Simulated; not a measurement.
## Te2Pt (P-3m1): phonon-mediated transition temperature

Aim: the phonon-mediated transition temperature of Te2Pt (P-3m1) at ambient pressure, over a range of μ*. The cell shown first is a relaxed one, from steps not shown here.

Program: an electronic-structure code. Level of theory: DFT PBE, scalar-relativistic, plane waves, PAW. Results are calculated unless marked as measured.

## (1) The cell after earlier relaxation steps

Symmetry: P-3m1, No. 164, trigonal system. Conventional cell: a = 4.092 Å, b = 4.092 Å, c = 5.353 Å, α = 90.00°, β = 90.00°, γ = 120.00°. Nearest to Te lie 3 Pt at 2.73 Å. Nearest to Pt lie 6 Te at 2.73 Å. Farther neighbours and most contacts between anions are not listed.

## (2) Electron–phonon run: q 3×3×2, k 6×6×4, scattering 12×12×8

The run that gives the couplings also evaluates McMillan's and Allen and Dynes's formulas and, where asked, the Eliashberg equations, over a range of μ*.

File input.yaml:

```yaml
crystal:
  lattice:
    - [4.09171744, 0.0, 0.0]
    - [-2.04585872, 3.5435312481, 0.0]
    - [0.0, 0.0, 5.3534220142]
  atoms:
    - { symbol: Te, position: [0.3333333333, 0.6666666667, 0.2542407917] }
    - { symbol: Te, position: [0.6666666667, 0.3333333333, 0.7457592083] }
    - { symbol: Pt, position: [0.0, 0.0, 0.0] }
kpoints:
  mp_grid: { grid: [6, 6, 4] }
hamiltonian:
  xc: pbe
scf:
  occupations: { method: methfessel_paxton, width: 0.2 }
output:
  eigenvalues: true
phonons:
  method: dfpt
  qmesh: [3, 3, 2]
  temperatures: { t_max: 1000, t_step: 50 }
  qpath:
    path:
      - [[0.0, 0.0, 0.0], [0.5, 0.0, 0.0], [0.33333333, 0.33333333, 0.0], [0.0, 0.0, 0.0], [0.0, 0.0, 0.5], [0.5, 0.0, 0.5], [0.33333333, 0.33333333, 0.5], [0.0, 0.0, 0.5]]
      - [[0.5, 0.0, 0.5], [0.5, 0.0, 0.0]]
      - [[0.33333333, 0.33333333, 0.5], [0.33333333, 0.33333333, 0.0]]
    npoints: 10
  electrical_resistivity:
    mesh: [12, 12, 8]
    temperatures: [20.0, 50.0, 77.0, 100.0, 150.0, 200.0, 300.0, 400.0, 600.0, 800.0]
  superconductivity: { mesh: [12, 12, 8] }
```

On the command line:

```bash
dft run input.yaml --threads 4 --pin off --max-ram 10240MiB --backend cpu --events-out ev --progress --plain --runs-dir out
```

Numbers of over 12 decimals in the logs are rounded to 6 here.

Log:

```text
Warning: phonons: the dynamical matrix that this run interpolates holds no multipole term above the dipole-dipole one, and a site of this crystal is no centre of inversion, so its interpolated transverse optical and acoustic branches and sound speeds can stay off near Gamma, and the density of states and the thermodynamics with them. What a run solves at a wave vector of phonons.qpoints, Gamma apart, where the deck admits one, is free of this, and under fd what a larger phonons.supercell samples
Engine: dft, x86_64-unknown-linux-gnu
Pseudopotentials: kind: paw
Pseudopotential: Te, paw, valence charge 16, recommended cutoff 420 eV (normal), Te.paw
Pseudopotential: Pt, paw, valence charge 18, recommended cutoff 420 eV (normal), Pt.paw
Functional definition: PBE
  parameter kappa = 0.804
  parameter beta = 0.066725
  exchange = pbe_x(kappa = kappa, mu = beta*pi^2/3)
  correlation = pbe_c(beta = beta)
Crystal: 3 atoms, lattice volume = 77.620 Å³
Basis set: ecut = 420 eV, 1553 PW (Γ), exchange–correlation on 60×60×72 points (8 copies of the dense FFT grid, shifted against one another)
Bands: 30, of which v1, the nominal top of the filled ones, is band 25 counted from 1 (24 counted from 0)
Symmetry: 12 space group operations
k-points: 24 of 144
Non-local potential: Te, projectors of the file, l = 0: 2, l = 1: 2, l = 2: 2, l = 3: 2
Non-local potential: Pt, projectors of the file, l = 0: 3, l = 1: 2, l = 2: 2, l = 3: 1
PAW form: soft (Blöchl's): semilocal exchange-correlation on the pseudo side does not see the compensation charge
PAW one-centre angular grid: Te, 590 points (default); XC on 64 Gauss nodes
PAW one-centre angular grid: Pt, 590 points (default); XC on 64 Gauss nodes
Initial density: superposition of atomic densities (neutral atoms: chi_scale 0, normalization atom), corrected by the library's trained network
Initial wavefunctions: pseudopotential atomic-orbital guess
Functional: x = pbe(κ = 0.804, μ = 0.219515), c = pbe(β = 0.066725)
SCF iter   1: F=—  HF=-26484.099499 eV  |F-HF|=—  |Δ(HF+E_count)|=         —  Δρ=2.77e-3  dr2=5.34e-3  ethr=1.77e-3  ⟨swp⟩=6.0  Hψ=2996  notcnv=0
preconditioner: auto → LDOS  [insulator: Δε(μ)=0.191 eV  Ē_g=8.732 eV  σ=0.200 eV  W_gap=0.65  n_scr=22 (ndim 8)  ℏωp=19.8 eV  f_vac=0.019  D(μ)=0.89/eV (n_scr^D=2)  ε∞_Penn≈6.1  β→1.0]
SCF iter   2: F=—  HF=-26484.100619 eV  |F-HF|=—  |Δ(HF+E_count)|=   1.12e-3  S|Δr|=    0.00e0  Δρ=2.08e-3  dr2=4.61e-3  ethr=1.07e-5  ⟨swp⟩=2.0  Hψ=1489  notcnv=0
SCF iter   3: F=—  HF=-26484.099509 eV  |F-HF|=—  |Δ(HF+E_count)|=   1.11e-3  S|Δr|=    0.00e0  Δρ=3.12e-4  dr2=6.81e-5  ethr=9.22e-6  ⟨swp⟩=3.0  Hψ=1299  notcnv=0
SCF iter   4: F=—  HF=-26484.099519 eV  |F-HF|=—  |Δ(HF+E_count)|=   1.01e-5  S|Δr|=    0.00e0  Δρ=5.27e-5  dr2=1.96e-6  ethr=1.36e-7  ⟨swp⟩=2.0  Hψ=1213  notcnv=0
SCF iter   5: F=—  HF=-26484.099516 eV  |F-HF|=—  |Δ(HF+E_count)|=   2.56e-6  S|Δr|=    0.00e0  Δρ=1.59e-5  dr2=2.14e-7  ethr=3.92e-9  ⟨swp⟩=2.0  Hψ=1226  notcnv=0
SCF iter   6: F=—  HF=-26484.099516 eV  |F-HF|=—  |Δ(HF+E_count)|=   5.42e-8  S|Δr|=    0.00e0  Δρ=4.72e-6  dr2=1.58e-8  ethr=4.29e-10  ⟨swp⟩=2.0  Hψ=1217  notcnv=0
SCF iter   7: F=—  HF=-26484.099516 eV  |F-HF|=—  |Δ(HF+E_count)|=   1.61e-8  S|Δr|=    0.00e0  Δρ=1.18e-6  dr2=9.00e-10  ethr=3.16e-11  ⟨swp⟩=3.0  Hψ=1345  notcnv=0
SCF iter   8: F=—  HF=-26484.099516 eV  |F-HF|=—  |Δ(HF+E_count)|=   1.34e-9  S|Δr|=    0.00e0  Δρ=2.29e-7  dr2=4.61e-11  ethr=1.80e-12  ⟨swp⟩=2.0  Hψ=1215  notcnv=0
SCF iter   9: F=-26484.099516 eV  HF=-26484.099516 eV  |F-HF|=1.09e-11  |Δ(HF+E_count)|=  4.00e-11  S|Δr|=    0.00e0  Δρ=5.57e-8  dr2=1.83e-12  ethr=1.00e-12  ⟨swp⟩=8.0  Hψ=3497  notcnv=0
SCF 1 converged in 9 iterations: F = -26484.099516 eV  dr2 = 1.83e-12
  greatest PAW one-centre occupation: 1.000 electrons in one spin orbital (limit 2), on the Pt atom at site 2 (counted from 0), in its partial waves of l = 0
Initial density: read from a saved state, or passed on in memory by an earlier SCF of this step, an earlier step, the calling program or the single point that the run made first
iter 1 solved again at ethr=1.39e-7 eV; its pass at ethr=3.10e-3 eV (dr2=6.93e-5 eV) is discarded
[...]
eigensolver tolerance schedule: the retry pair's looser diagonalisation over-reported the residual by 271584.36 of it (diagonalisation noise at an unbounded share of the residual, at the tolerance the schedule requests for it); recorded, not acted on — ethr = c·dr2/N_el stays at c = 1.0e-1
preconditioner: auto → LDOS  [insulator: Δε(μ)=0.185 eV  Ē_g=8.734 eV  σ=0.200 eV  W_gap=0.63  n_scr=22 (ndim 8)  ℏωp=19.8 eV  f_vac=0.019  D(μ)=0.93/eV (n_scr^D=2)  ε∞_Penn≈6.1  β→1.0]
[...]
SCF iter   5: F=-26484.099516 eV  HF=-26484.099516 eV  |F-HF|=1.46e-11  |Δ(HF+E_count)|=  7.28e-12  S|Δr|=    0.00e0  Δρ=8.11e-8  dr2=7.02e-12  ethr=1.00e-12  ⟨swp⟩=3.0  Hψ=2027  notcnv=0
SCF 2 converged in 5 iterations: F = -26484.099516 eV  dr2 = 7.02e-12
phonons: the bands overlap, so this run is a metal and interpolates without the dipole-dipole term. If the crystal is really an insulator or semiconductor, its LO-TO splitting is missing
NSCF: frozen V_eff on 24 k-points
WARN: eigensolver did not converge (k=8): 1 band(s) unlocked after 20 sweeps at ethr=1.63e-12 eV (storage-precision floor; scheduled 1.00e-12 eV) (lowest unlocked band 29, counted from 0; max residual 4.03e-6 eV among the unlocked bands, 4.03e-6 eV over every band; other slots of this pass that fall short are told together in one closing line; warning suppressed until the next SCF loop or pass starts)
WARN: eigensolver did not converge in 2 slots of this pass, the one above among them; of largest residual over every band (k=8): 1 band(s) unlocked (lowest unlocked band 29, counted from 0; max residual 4.03e-6 eV among the unlocked bands, 4.03e-6 eV over every band); of lowest unlocked band (k=8): band 29
NSCF: frozen V_eff on 47 k-points
DFPT response loops at q = (0, 0, 0) (fractional): preconditioner auto → Kerker (q_TF=auto, 2.535 Å⁻¹) (partly filled bands, converged f_vac=0.019); β = 1.00, the filter's whole step (`scf.mixing.beta` (0.50) is not read by the response loops under this deck's `scf.mixing.preconditioner`; to damp them name `kerker` or `kerker_dos`, under which they read `scf.mixing.beta`, and type it under 1.00, their step now; both keys bind the ground state too); Broyden in place of MSR1
NSCF: frozen V_eff on 94 k-points
DFPT response loops at q = (0, 0, -0.5) (fractional): mixed as the last ones told, above
NSCF: frozen V_eff on 168 k-points
[...]
77.00      4.4019e0              no      4.2981e0      4.2981e0      4.6096e0        4.7087e0          4.3053e0
    100.00      6.5275e0              no      6.3576e0      6.3576e0      6.8674e0        6.8188e0          6.3639e0
    150.00      1.0899e1              no      1.0593e1      1.0593e1      1.1510e1        1.1239e1          1.0604e1
    200.00      1.5029e1              no      1.4596e1      1.4596e1      1.5897e1        1.5504e1          1.4615e1
    300.00      2.2931e1              no      2.2237e1      2.2237e1      2.4318e1        2.3829e1          2.2297e1
    400.00      3.0551e1              no      2.9569e1      2.9569e1      3.2517e1        3.2046e1          2.9717e1
    600.00      4.5135e1              no      4.3444e1      4.3444e1      4.8516e1        4.8294e1          4.3939e1
    800.00      5.8759e1              no      5.6174e1      5.6174e1      6.3931e1        6.4186e1          5.7266e1
  mean free path at 20 K (of a tensor a third of its trace): 1633 nm by what each carries, 1274 by the Fermi surface alone
  Hall coefficient in a weak field at 20 K (a third of the trace): -8.796e-10 m³/C (as a tensor it moves by 9.9 % between the two finest meshes); by each state's relaxation time: -9.878e-10 m³/C; by a constant relaxation time: -7.081e-10 m³/C
  mean free path at 50 K (of a tensor a third of its trace): 121 nm by what each carries, 100 by the Fermi surface alone
  Hall coefficient in a weak field at 50 K (a third of the trace): -6.725e-10 m³/C (as a tensor it moves by 22.4 % between the two finest meshes); by each state's relaxation time: -7.044e-10 m³/C; by a constant relaxation time: -7.120e-10 m³/C
  mean free path at 77 K (of a tensor a third of its trace): 51.2 nm by what each carries, 44.0 by the Fermi surface alone
  Hall coefficient in a weak field at 77 K (a third of the trace): -6.353e-10 m³/C (as a tensor it moves by 21.8 % between the two finest meshes); by each state's relaxation time: -6.611e-10 m³/C; by a constant relaxation time: -7.118e-10 m³/C
  mean free path at 100 K (of a tensor a third of its trace): 34.0 nm by what each carries, 29.7 by the Fermi surface alone
  Hall coefficient in a weak field at 100 K (a third of the trace): -6.234e-10 m³/C (as a tensor it moves by 20.9 % between the two finest meshes); by each state's relaxation time: -6.483e-10 m³/C; by a constant relaxation time: -7.111e-10 m³/C
  mean free path at 150 K (of a tensor a third of its trace): 20.2 nm by what each carries, 17.8 by the Fermi surface alone
  Hall coefficient in a weak field at 150 K (a third of the trace): -6.155e-10 m³/C (as a tensor it moves by 19.5 % between the two finest meshes); by each state's relaxation time: -6.404e-10 m³/C; by a constant relaxation time: -7.086e-10 m³/C
  mean free path at 200 K (of a tensor a third of its trace): 14.7 nm by what each carries, 12.9 by the Fermi surface alone
  Hall coefficient in a weak field at 200 K (a third of the trace): -6.125e-10 m³/C (as a tensor it moves by 18.0 % between the two finest meshes); by each state's relaxation time: -6.381e-10 m³/C; by a constant relaxation time: -7.046e-10 m³/C
  mean free path at 300 K (of a tensor a third of its trace): 9.78 nm by what each carries, 8.44 by the Fermi surface alone
  Hall coefficient in a weak field at 300 K (a third of the trace): -6.021e-10 m³/C (as a tensor it moves by 15.3 % between the two finest meshes); by each state's relaxation time: -6.297e-10 m³/C; by a constant relaxation time: -6.916e-10 m³/C
  mean free path at 400 K (of a tensor a third of its trace): 7.46 nm by what each carries, 6.34 by the Fermi surface alone
  Hall coefficient in a weak field at 400 K (a third of the trace): -5.823e-10 m³/C (as a tensor it moves by 13.8 % between the two finest meshes); by each state's relaxation time: -6.122e-10 m³/C; by a constant relaxation time: -6.724e-10 m³/C
  mean free path at 600 K (of a tensor a third of its trace): 5.23 nm by what each carries, 4.29 by the Fermi surface alone
  Hall coefficient in a weak field at 600 K (a third of the trace): -5.190e-10 m³/C (as a tensor it moves by 15.1 % between the two finest meshes); by each state's relaxation time: -5.538e-10 m³/C; by a constant relaxation time: -6.203e-10 m³/C
  mean free path at 800 K (of a tensor a third of its trace): 4.18 nm by what each carries, 3.30 by the Fermi surface alone
  Hall coefficient in a weak field at 800 K (a third of the trace): -4.415e-10 m³/C (as a tensor it moves by 21.7 % between the two finest meshes); by each state's relaxation time: -4.813e-10 m³/C; by a constant relaxation time: -5.590e-10 m³/C
  the resistivity times a path that all electrons share, by the Fermi surface of the deck's mesh alone (a third of the trace): 1.935e-15 Ω·m²
  not converged in the mesh (λ; λ_tr; the resistivity at 20 K by 38.85 %; the resistivity at 50 K by 45.50 %; the resistivity at 77 K by 46.57 %; the resistivity at 100 K by 46.66 %; the resistivity at 150 K by 46.38 %; the resistivity at 200 K by 45.97 %; the resistivity at 300 K by 45.15 %; the resistivity at 400 K by 44.40 %; the resistivity at 600 K by 42.96 %; the resistivity at 800 K by 41.42 %): between neighb [...]
  vibrations of 18 cells: unjudged by the run; compare a larger repeat
  the changes of the potential over all sites missed a rigid shift's by 0.00 % (the site terms' by 0.02 %)
  at the force constants' own smearing the fine mesh and the k-points of their solves give squared frequencies that differ by 24.8 % of the larger at the most, at (0, 0, -0.5)
--- Superconductivity: potentials and phonons of a 3×3×2 supercell ---
           mesh         λ    ħω_log (meV)  μ* declared at (meV)
        12×12×8    0.3473          11.005               12.960
          6×6×4    0.2585          10.698               12.907
  λ by the species' shares of the modes' patterns: Te 0.2424, Pt 0.1049
  with the Fermi level up to 20.5 meV (the hardest mode) off, states and modes as they are: density of states 0.5779 to 0.6657 /eV of one spin and cell, λ 0.3147 to 0.3673
  transition temperature on the deck's mesh (K), isotropic and anisotropic, restricted to the Fermi surface (FSR) and over the full bandwidth (FBW), and the last with the density of states resolved in a narrower window:
        μ*   McMillan   Allen–Dynes      iso. FSR      iso. FBW    aniso. FSR    aniso. FBW  narrow window
      0.08      0.393         0.398         0.356         0.356         0.397         0.397          0.397
      0.10      0.215         0.217         0.188         0.188         0.219         0.219          0.219
      0.12      0.102         0.103    none_found    none_found         0.108         0.108          0.108
      0.13      0.065         0.066    none_found    none_found    none_found    none_found     none_found
      0.14      0.039         0.040    none_found    none_found    none_found    none_found     none_found
      0.16      0.011         0.011    none_found    none_found    none_found    none_found     none_found
      0.20      0.000         0.000    none_found    none_found    none_found    none_found     none_found
  none_found: no transition down to 0.1 K
  isotope coefficients −∂ln Tc/∂ln M under μ* = 0.13, the force constants as they are, of the isotropic transitions restricted to the Fermi surface and over the full bandwidth: Te - and -, Pt - and -
  gaps at the Fermi level over the full bandwidth under μ* = 0.1, 0.055 K: 0.018 to 0.049 meV
  not converged in the mesh (λ): between neighbouring meshes, the two finest first, λ moves by 25.58 % and the anisotropic transition temperature over the full bandwidth at μ* = 0.13 by nothing (neither mesh has one); converged means that the two finest part by at most 2.00 % and 5.00 %
  vibrations of 18 cells: unjudged by the run; compare a larger repeat
  the changes of the potential over all sites missed a rigid shift's by 0.00 % (the site terms' by 0.02 %)
  at the force constants' own smearing the fine mesh and the k-points of their solves give squared frequencies that differ by 24.8 % of the larger at the most, at (0, 0, -0.5)
[key lines of the parts left out:]
SCF converged after 9 iterations
Free energy (F): -26484.099516 eV
Fermi energy:    12.741202 eV
```

Run time: 5 min. Hardware: 4 threads of Intel Xeon 6975P-C (Granite Rapids), shared host; peak memory 4.3 GiB.

This step gave:

* volume per atom: 25.87 Å³
* metallic on mesh: yes
* gap on the k-mesh: 0 eV
* zero point energy: 0.06483 eV/cell
* share of imaginary modes in the plain interpolation between solved wavevectors: 0
* highest frequency, solved or plainly interpolated: 165.2 cm⁻¹
* Debye temperature (second moment): 228 K
* resistivity at 300 K: 22.93 μΩ cm, mean of the axes
* coupling constant λ: 0.3473
* density of states at the Fermi level: 0.6316 states/eV a spin and cell
* log mean phonon energy ħω_log: 11.01 meV
* transport coupling constant λ_tr: 0.3689, 0.3689, 0.3591 (xx, yy, zz)
* Drude plasma energy: 4.307, 4.307, 4.098 eV (xx, yy, zz)
* resistivity times mean free path: 18.86, 18.86, 20.34 × 10⁻¹⁶ Ω m² (xx, yy, zz)
* second-moment phonon energy ħω₂: 12.96 meV

An empty cell: under 1 mK by a formula, or no transition down to the floor of the Eliashberg search. Transition temperatures:

```
  μ*  McMillan Tc (K)  Allen–Dynes Tc (K)  isotropic Fermi-surface Tc (K)  isotropic full bandwidth Tc (K)  anisotropic Fermi-surface Tc (K)  anisotropic full bandwidth Tc (K)  anisotropic narrow window Tc (K)
0.08            0.393               0.398                           0.356                            0.356                             0.397                              0.397                             0.397
 0.1            0.215               0.217                           0.188                            0.188                             0.219                              0.219                             0.219
0.12            0.102               0.103                               -                                -                             0.108                              0.108                             0.108
0.13            0.065              0.0657                               -                                -                                 -                                  -                                 -
0.14           0.0391              0.0396                               -                                -                                 -                                  -                                 -
0.16           0.0111              0.0112                               -                                -                                 -                                  -                                 -
 0.2                -                   -                               -                                -                                 -                                  -                                 -
```

(Continued in part 2 of 2.)

[Logs are printed without paths, hosts, clocks, repeated set-up lines and the standing remarks that a program may print on its own settings, such as how far it seeks lower states.]

[Hosts, paths, dates, database ids (printed as entryN), source tags and the programs' standing remarks are cut or masked in the printed files.]
